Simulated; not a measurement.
**Pt (Fm-3m) as a conductor: channels at the Fermi level**

Is Pt (Fm-3m) a good ballistic conductor?

Calculated with an electronic-structure code; plane-wave DFT, PBE, fully relativistic PAW files, spin-orbit coupling; ballistic transport by layer matching (Landauer), zero bias.

## Step 1: Set-up

Symmetry: Fm-3m, No. 225, cubic system. Conventional cell: a = 3.922 Å, b = 3.922 Å, c = 3.922 Å, α = 90.00°, β = 90.00°, γ = 90.00°. Nearest to Pt lie 12 Pt at 2.77 Å.

## Step 2: The bulk crystal

A single point of the primitive cell comes first: the pressure and the density of states show where the cell and the Fermi level stand.

File input.yaml:

```yaml
crystal:
  lattice:
    - [0.0, 1.9609, 1.9609]
    - [1.9609, 0.0, 1.9609]
    - [1.9609, 1.9609, 0.0]
  atoms:
    - { symbol: Pt, position: [0.0, 0.0, 0.0] }
hamiltonian:
  xc: pbe
  pseudopotentials: { kind: paw_fr }
scf:
  occupations: { method: fermi_dirac, width: 0.1 }
magnetization:
  noncollinear: true
  spin_orbit: true
kpoints:
  mp_grid: { grid: [18, 18, 18] }
output:
  dos: { projected: false, e_range: [-8, 6], de: 0.05 }
  forces: true
  stress: true
```

Started as:

```sh
$ dft run input.yaml --threads 2 --pin off --max-ram 4096MiB --backend cpu --events-out ev --progress --plain --runs-dir out
```

Numbers of over 12 decimals in the logs are rounded to 6 here.

Output:

```text
Engine: dft, x86_64-unknown-linux-gnu
Pseudopotentials: kind: paw_fr
Pseudopotential: Pt, paw_fr, valence charge 18, recommended cutoff 420 eV (normal), Pt.paw#standard-fr
Functional definition: PBE
  parameter kappa = 0.804
  parameter beta = 0.066725
  exchange = pbe_x(kappa = kappa, mu = beta*pi^2/3)
  correlation = pbe_c(beta = beta)
non-collinear run that drives no moment, with spin-orbit: no starting moment large enough to seed its density (crystal.atoms[].spin), no starting occupations that ask for one, no magnetisation constraint and no magnetic field, so the semilocal B_xc is pinned to zero
Crystal: 1 atoms, lattice volume = 15.080 Å³
Basis set: ecut = 420 eV, 283 PW (Γ), exchange–correlation on 40×40×40 points (8 copies of the dense FFT grid, shifted against one another)
Bands: 26, of which v1, the nominal top of the filled ones, is band 18 counted from 1 (17 counted from 0)
Symmetry: 48 space group operations + 48 with time reversal
Magnetic group: BNS 225.117 (UNI 1619), of the structure as read, at distance tolerance 2.5e-5 Å
k-points: 195 of 5832
Projection manifold: j_resolved (fully-relativistic pseudo-atomic orbitals)
Non-local potential: Pt, projectors of the file, l = 0: 3, l = 1: 4, l = 2: 4, l = 3: 2
PAW form: soft (Blöchl's): semilocal exchange-correlation on the pseudo side does not see the compensation charge
PAW one-centre angular grid: Pt, 590 points (default); XC on 64 Gauss nodes
Initial density: superposition of atomic densities (chi_scale 0.1, normalization cell)
Initial wavefunctions: pseudopotential atomic-orbital guess
Functional: x = pbe(κ = 0.804, μ = 0.219515), c = pbe(β = 0.066725)
SCF iter   1: F=—  HF=-12557.996673 eV  |F-HF|=—  |Δ(HF+E_count)|=         —  Δρ=8.65e-2  dr2=1.07e0  dr2_m=0.00e0 (ungated)  ethr=3.10e-3  |M|=0.00e0 ∫|m|=0.00e0 μB  |m|>n=0.0e0 m-floor=0.0e0 τ_xc=0.0e0  β_m=0.30  ⟨swp⟩=5.8  Hψ=11598  notcnv=0  defer=108
preconditioner: auto → none  [metal: Δε(μ)=0.011 eV  Ē_g=13.926 eV  σ=0.100 eV  W_gap=0.03  n_scr=8 (ndim 8)  ℏωp=30.2 eV  f_vac=0.000  D(μ)=1.52/eV (n_scr^D=14)  sad-step TF]
SCF iter   2: F=—  HF=-12557.808896 eV  |F-HF|=—  |Δ(HF+E_count)|=   1.88e-1  Δρ=5.93e-2  dr2=4.93e-1  dr2_m=0.00e0 (ungated)  ethr=3.10e-3  |M|=0.00e0 ∫|m|=0.00e0 μB  |m|>n=0.0e0 m-floor=0.0e0 τ_xc=0.0e0  β_m=0.60  ⟨swp⟩=1.9  Hψ=3728  notcnv=0  defer=454
SCF iter   3: F=—  HF=-12557.657948 eV  |F-HF|=—  |Δ(HF+E_count)|=   1.51e-1  Δρ=7.37e-3  dr2=3.11e-3  dr2_m=0.00e0 (ungated)  ethr=2.74e-3  |M|=0.00e0 ∫|m|=0.00e0 μB  |m|>n=0.0e0 m-floor=0.0e0 τ_xc=0.0e0  β_m=0.80  ⟨swp⟩=2.0  Hψ=3764  notcnv=0  defer=456
SCF iter   4: F=—  HF=-12557.660042 eV  |F-HF|=—  |Δ(HF+E_count)|=   2.09e-3  Δρ=1.34e-3  dr2=2.54e-4  dr2_m=0.00e0 (ungated)  ethr=1.73e-5  |M|=0.00e0 ∫|m|=0.00e0 μB  |m|>n=0.0e0 m-floor=0.0e0 τ_xc=0.0e0  β_m=0.69  ⟨swp⟩=2.7  Hψ=4595  notcnv=0  defer=456
SCF iter   5: F=—  HF=-12557.659953 eV  |F-HF|=—  |Δ(HF+E_count)|=   8.87e-5  Δρ=6.74e-5  dr2=3.86e-7  dr2_m=0.00e0 (ungated)  ethr=1.41e-6  |M|=0.00e0 ∫|m|=0.00e0 μB  |m|>n=0.0e0 m-floor=0.0e0 τ_xc=0.0e0  β_m=0.79  ⟨swp⟩=2.1  Hψ=3388  notcnv=0  defer=456
SCF iter   6: F=—  HF=-12557.659953 eV  |F-HF|=—  |Δ(HF+E_count)|=   1.50e-7  Δρ=1.22e-5  dr2=1.06e-8  dr2_m=0.00e0 (ungated)  ethr=5.56e-10  |M|=0.00e0 ∫|m|=0.00e0 μB  |m|>n=0.0e0 m-floor=0.0e0 τ_xc=0.0e0  β_m=0.90  ⟨swp⟩=8.7  Hψ=11840  notcnv=0
SCF iter   7: F=-12557.659953 eV  HF=-12557.659953 eV  |F-HF|=4.91e-11  |Δ(HF+E_count)|=   1.14e-9  Δρ=1.65e-6  dr2=1.09e-10  dr2_m=0.00e0 (ungated)  ethr=5.91e-11  |M|=0.00e0 ∫|m|=0.00e0 μB  |m|>n=0.0e0 m-floor=0.0e0 τ_xc=0.0e0  ⟨swp⟩=2.0  Hψ=7128  notcnv=0
SCF 1 converged in 7 iterations: F = -12557.659953 eV  dr2 = 1.09e-10
  greatest PAW one-centre occupation: 1.000 electrons in one spin orbital (limit 2), on the Pt atom at site 0 (counted from 0), in its partial waves of l = 0
SCF converged after 7 iterations
Magnetization: |M| = 0.0000 μB,  M = (+0.0000, +0.0000, +0.0000) μB
Absolute magnetization: 0.0000 μB (∫|m|)
  site 0: m = (+0.0000, +0.0000, +0.0000) μB, |m| = 0.0000 μB  (R = 1.14 Å)
Free energy (F): -12557.659953 eV
Harris-Foulkes:  -12557.659953 eV  (|F-HF|=4.91e-11)
Internal energy: -12557.611615 eV  (E = F + TS)
E sigma→0 (E₀):  -12557.635784 eV
Entropy (-TS):   -0.048337 eV (-48.337 meV/atom)
Fermi energy:    23.527274 eV
--- Per-component energies (eV) ---
  E_band       = -133.530387
  E_kinetic    = 638.041461
  E_local      = -1455.265857  (includes V_loc(G=0)·N_el)
  E_nonlocal   = 187.991273
  E_hartree    = 541.348107
  E_xc         = -262.277173
  E_vxc        = -303.570009  (∫ρ·V_xc dr)
  E_paw        = -9480.308255  (= ΣΔE_a)
  E_vpaw       = -283.423604  (= ΣTr[D̂ρ^β])
  E_aug_tail   = 0.000173  (compensation charges beyond the density's cutoff)
  E_ewald      = -2727.141345
  E_smearing   = -0.048337  (= −TS)
  E_closure    = 0.000000  (closes the sum)
  Σ components = -12557.659953   (vs F -12557.659953, Δ=0.00e0)
--- Forces (eV/Å), atoms counted from 1 ---
  atom   1  Pt    -0.00000000     0.00000000    -0.00000000
  max |Σ_I F_I| component: 2.16e-29 eV/Å
--- Stress (GPa, compression-positive) ---
       10.752814       0.000000       0.000000
       -0.000000      10.752814      -0.000000
       -0.000000      -0.000000      10.752814
  P = ⅓ Tr σ = 10.7528 GPa (107.528 kbar)
--- Band table (eV; the first three rows and the last of 195) ---
  k-point 0: bands = [... 14 lower, 20.1609, 20.1609, 21.9828, 21.9828, 21.9828, 21.9828, 38.0448, 38.0448, ... 4 higher]
  k-point 1: bands = [... 14 lower, 20.1798, 20.1798, 21.9355, 21.9355, 21.9770, 21.9770, 38.2385, 38.2385, ... 4 higher]
  k-point 2: bands = [... 14 lower, 20.2661, 20.2661, 21.8136, 21.8136, 21.9815, 21.9815, 38.7655, 38.7655, ... 4 higher]
  k-point 194: bands = [... 14 lower, 21.6092, 21.6092, 23.9892, 23.9892, 30.4525, 30.4525, 30.7694, 30.7694, ... 4 higher]
```

The job ended after 3.4 s (2 threads of Intel Xeon 6975P-C (Granite Rapids), shared host; peak memory 0.47 GiB).

This step gave:

```yaml
free_energy: -12557.6600 eV
energy_at_zero_smearing: -12557.6358 eV
fermi_energy: 23.53 eV
pressure: 10.75 GPa
```

The density of states has structure finer than the step of the table below, so its rows give means over 0.5 eV, whole bins alone (the curve runs from -8 to 6 eV). Peaks (eV: height): -5.20: 1.69, -4.50: 2.12, -4.10: 2.95, -3.45: 1.97, -2.75: 2.01, -1.95: 1.91, -0.15: 2.06.

Cut short of the highest computed levels, where the bands run out. Density of states against energy, zero at the Fermi level; means over each step:

energy (eV), density of states (states/eV a cell) and a bar from the least value:
```
     -7.5       0.38 ###
     -7.0       0.87 ############
     -6.5       1.43 ######################
     -6.0       1.37 #####################
     -5.5       1.01 ##############
     -5.0       1.50 #######################
     -4.5       1.64 ##########################
     -4.0       1.86 ##############################
     -3.5       0.97 ##############
     -3.0       1.20 ##################
     -2.5       1.28 ###################
     -2.0       1.57 #########################
     -1.5       1.14 #################
     -1.0       1.11 ################
     -0.5       1.37 #####################
      0.0       1.54 ########################
      0.5       0.59 #######
      1.0       0.31 ##
      1.5       0.30 #
      2.0       0.29 #
      2.5       0.29 #
      3.0       0.28 #
      3.5       0.27 #
      4.0       0.25 #
      4.5       0.24 
      5.0       0.22 
      5.5       0.22
```

The pressure of 11 GPa shows that this functional would expand the cell, by an amount that the stiffness sets; the lattice is kept as given.

## Step 3: Current along the normal of (100)

The cell is set up so that its first two vectors span the (100) plane. A perfect crystal passes every channel, so the count of right-moving states at the Fermi level is the result. The mesh across the current, 26×26, is finer than the density's, because channels open and close sharply across the zone. Energies from -0.27 to 0.27 eV in steps of 0.036 eV cover the slope of the Fermi function at 300 K, so the program can form a conductance.

System of this step: Pt. It takes space group Fm-3m (No. 225, cubic). Conventional cell: a = 3.922 Å, b = 3.922 Å, c = 3.922 Å, α = 90.00°, β = 90.00°, γ = 90.00°. Pt has 12 Pt at 2.77 Å nearest. built on the (1 0 0) plane.

input.yaml, the sections that differ from step 2:

```yaml
crystal:
  lattice:
    - [2.7731313745, 0.0, 0.0]
    - [0.0, 2.7731313745, 0.0]
    - [0.0, 0.0, 3.9218]
  atoms:
    - { symbol: Pt, position: [0.0, 0.0, 0.0] }
    - { symbol: Pt, position: [0.5, 0.5, 0.5] }
kpoints:
  mp_grid: { grid: [14, 14, 10] }
output:
  transmission:
    leads: [[0, 0]]
    kmesh: [26, 26]
    e_range: [-0.27, 0.27]
    de: 0.036
# hamiltonian, scf, magnetization: as in step 2
```

Output:

```text
[...]
Crystal: 2 atoms, lattice volume = 30.160 Å³
Basis set: ecut = 420 eV, 585 PW (Γ)
Bands: 44, of which v1, the nominal top of the filled ones, is band 36 counted from 1 (35 counted from 0)
Symmetry: 32 space group operations + 32 with time reversal
[...]
k-points: 216 of 1960
Projection manifold: j_resolved (fully-relativistic pseudo-atomic orbitals)
[...]
SCF iter   1: F=—  HF=-25115.995290 eV  |F-HF|=—  |Δ(HF+E_count)|=         —  Δρ=8.61e-2  dr2=2.11e0  dr2_m=0.00e0 (ungated)  ethr=3.10e-3  |M|=0.00e0 ∫|m|=0.00e0 μB  |m|>n=0.0e0 m-floor=0.0e0 τ_xc=0.0e0  β_m=0.30  ⟨swp⟩=6.6  Hψ=20143  notcnv=0  defer=32
[...]
spin=Noncollinear: Kerker preconditioning applied to the charge; magnetization (m_x, m_y, m_z) channels mix plain (no charge-response kernel on spin).
SCF iter   2: F=—  HF=-25115.620821 eV  |F-HF|=—  |Δ(HF+E_count)|=   3.74e-1  Δρ=5.96e-2  dr2=9.93e-1  dr2_m=0.00e0 (ungated)  ethr=3.10e-3  |M|=0.00e0 ∫|m|=0.00e0 μB  |m|>n=0.0e0 m-floor=0.0e0 τ_xc=0.0e0  β_m=0.61  ⟨swp⟩=2.0  Hψ=6172  notcnv=0  defer=268
[...]
SCF iter   7: F=-25115.320001 eV  HF=-25115.320001 eV  |F-HF|=9.04e-9  |Δ(HF+E_count)|=   2.26e-7  Δρ=1.58e-5  dr2=5.58e-8  dr2_m=0.00e0 (ungated)  ethr=2.78e-10  |M|=0.00e0 ∫|m|=0.00e0 μB  |m|>n=0.0e0 m-floor=0.0e0 τ_xc=0.0e0  ⟨swp⟩=6.2  Hψ=14365  notcnv=0
SCF 1 converged in 7 iterations: F = -25115.320001 eV  dr2 = 5.58e-8
[...]
transmission: 77 of 735 steps passed
transmission: 147 of 735 steps passed
[...]
transmission: 735 of 735 steps passed
SCF converged after 7 iterations
Magnetization: |M| = 0.0000 μB,  M = (+0.0000, +0.0000, +0.0000) μB
Absolute magnetization: 0.0000 μB (∫|m|)
  site 0: m = (+0.0000, +0.0000, +0.0000) μB, |m| = 0.0000 μB  (R = 1.14 Å)
  site 1: m = (+0.0000, +0.0000, +0.0000) μB, |m| = 0.0000 μB  (R = 1.14 Å)
Free energy (F): -25115.320001 eV
[...]
Internal energy: -25115.220534 eV  (E = F + TS)
E sigma→0 (E₀):  -25115.270268 eV
Entropy (-TS):   -0.099467 eV (-49.733 meV/atom)
Fermi energy:    23.512939 eV
[...]
--- Band table (eV; the first three rows and the last of 216) ---
  k-point 0: bands = [... 32 lower, 23.2557, 23.2557, 23.5812, 23.5812, 24.5488, 24.5488, 24.9543, 24.9543, ... 4 higher]
  k-point 1: bands = [... 32 lower, 23.1906, 23.1906, 23.3255, 23.3255, 24.3868, 24.3868, 24.4233, 24.4233, ... 4 higher]
  k-point 2: bands = [... 32 lower, 22.5086, 22.5086, 22.9869, 22.9869, 23.4485, 23.4485, 23.9793, 23.9793, ... 4 higher]
  k-point 215: bands = [... 32 lower, 23.9861, 23.9861, 23.9861, 23.9861, 30.5579, 30.5579, 30.5579, 30.5579, ... 4 higher]
--- Transmission ---
  basis      : 69 plane waves across, 7 finite elements along
  points     : 105, standing for a mesh of 26 x 26
  filling    : by the input's occupations and mesh, since the crystals that have channels conduct as metals do. If one of these is a semiconductor, that mesh has misplaced its level
  energies   : 16 from -0.270000 to 0.270000 eV about the Fermi level, 0.036000 eV apart; the leads are filled to 0.000000 eV, and channels, transmission and decay are at 0.018000 eV
  crystal 0  : Pt2, at the sites [0, 0], period 3.9218 Å: whole cells are its period
    offset         : up to 0.0000 Å between an atom of the period and one for which it stands
    filled         : 12.8 meV over the level at which it is neutral
    channels       : 3.127219e0 of both spins
    conductance    : 1.6730e15 S/m² at 300 K; may be off by some 0.0 % by where its bands' edges are placed, 5.9 % from the k-mesh, 2.5 % from the distance to neutral
    slowest decay  : 0.0189 /Å at (0.5000, 0.1154)
```

It took 4.6 min on 2 threads; peak memory 0.7 GiB.

This step gave:

```
free energy                                : -25115.3200 eV
energy at zero smearing                    : -25115.2703 eV
Fermi energy                               : 23.51 eV
cell area                                  : 7.690 Å²
ballistic conductance of the lead          : 1.67e15 S/m²
estimated errors of the lead's conductance : 0, 5.9, 2.5 % (band edges, k-mesh, distance from neutral)
lead conductance per cell                  : 1.661 G₀
```

Both spins together. The open channels, zone mean, lead by energy, zero at the Fermi level:

| energy (eV) | open channels, zone mean, lead |
| --- | --- |
| -0.270 | 4.11 |
| -0.234 | 4.07 |
| -0.198 | 4.03 |
| -0.162 | 4.10 |
| -0.126 | 4.10 |
| -0.090 | 3.92 |
| -0.054 | 3.77 |
| -0.018 | 3.33 |
| 0.018 | 3.13 |
| 0.054 | 2.99 |
| 0.090 | 2.74 |
| 0.126 | 2.60 |
| 0.162 | 2.69 |
| 0.198 | 2.59 |
| 0.234 | 2.35 |
| 0.270 | 2.29 |

Open channels over k1 and k2. At -0.0180 eV from the Fermi level (the log's summary may quote the solved energy on the other side of it), spin spinor.

Ten even steps from '0' (0.00) to '9' (8.00):
```
00005799950000000599975000
00057720000000000000277500
00522222000559550002222250
55725555522277722255555275
97725555552277722555555277
99225555555277725555555229
99025555555555555555555209
99005555555555555555555009
95002555555555555555552005
90002255555555555555522000
00052225555555555555222500
00057775555555555555777500
00097775555557555555777900
00057775555555555555777500
00052225555555555555222500
90002255555555555555522000
95002555555555555555552005
99005555555555555555555009
99025555555555555555555209
99225555555277725555555229
97725555552277722555555277
55725555522277722255555275
00522222000559550002222250
00057720000000000000277500
00005799950000000599975000
50005999999000009999995000
```
Columns: k1 (b1) from -0.5 to 0.462; rows upwards: k2 (b2) from -0.5 to 0.462.

Spin spinor, k parallel (0, 0); listed up to 1.5 Å⁻¹. The Im kz of the slowest decaying states by energy, zero at the Fermi level:

| energy (eV) | decay 1 (Å⁻¹) | decay 2 (Å⁻¹) | decay 3 (Å⁻¹) | decay 4 (Å⁻¹) |
| --- | --- | --- | --- | --- |
| -0.270 | 0.535 | 0.746 | - | - |
| -0.234 | 0.0965 | 0.542 | 0.748 | - |
| -0.198 | 0.154 | 0.548 | 0.750 | - |
| -0.162 | 0.196 | 0.554 | 0.752 | - |
| -0.126 | 0.230 | 0.560 | 0.755 | - |
| -0.090 | 0.260 | 0.566 | 0.757 | - |
| -0.054 | 0.287 | 0.572 | 0.759 | - |
| -0.018 | 0.312 | 0.578 | 0.761 | - |
| 0.018 | 0.335 | 0.584 | 0.763 | - |
| 0.054 | 0.356 | 0.590 | 0.765 | - |
| 0.090 | 0.0472 | 0.377 | 0.595 | 0.766 |
| 0.126 | 0.0768 | 0.396 | 0.601 | 0.768 |
| 0.162 | 0.0978 | 0.414 | 0.606 | 0.770 |
| 0.198 | 0.115 | 0.431 | 0.612 | 0.772 |
| 0.234 | 0.130 | 0.448 | 0.617 | 0.774 |
| 0.270 | 0.143 | 0.464 | 0.622 | 0.775 |

Slowest decay crystal 0 over k1 and k2. At -0.0180 eV from the Fermi level (the log's summary may quote the solved energy on the other side of it), spin spinor.

Ten even steps from '0' (0.000) to '9' (0.126):
```
34770000001665661000000774
87800005678851588765000087
97000000985000005890000007
00000000000000000000000000
00000000000000000000000000
00000000000000000000000000
00500000000000000000000050
00690000000000000000000960
00780000000000000000000870
01850000000000000000000581
06800000000000000000000086
66500000000000000000000056
85100000000000000000000015
66500000000000000000000056
06800000000000000000000086
01850000000000000000000581
00780000000000000000000870
00690000000000000000000960
00500000000000000000000050
00000000000000000000000000
00000000000000000000000000
00000000000000000000000000
97000000985000005890000007
87800005678851588765000087
34770000001665661000000774
03890000000068600000000983
```
Columns: k1 (b1) from -0.5 to 0.462; rows upwards: k2 (b2) from -0.5 to 0.462.

The program's largest error estimate for it is 5.9 %, from the k-mesh.

By hand: G/A = G0 N/A = 7.748×10⁻⁵ S × 1.661 / 7.690×10⁻²⁰ m² = 1.67×10¹⁵ S/m², with N the thermal mean of the channels per spin.

(Part 1 of 3 ends here.)

[Logs are printed without paths, hosts, clocks, repeated set-up lines and the standing remarks that a program may print on its own settings, such as how far it seeks lower states.]

[Hosts, paths, dates, database ids (printed as entryN), source tags and the programs' standing remarks are cut or masked in the printed files.]
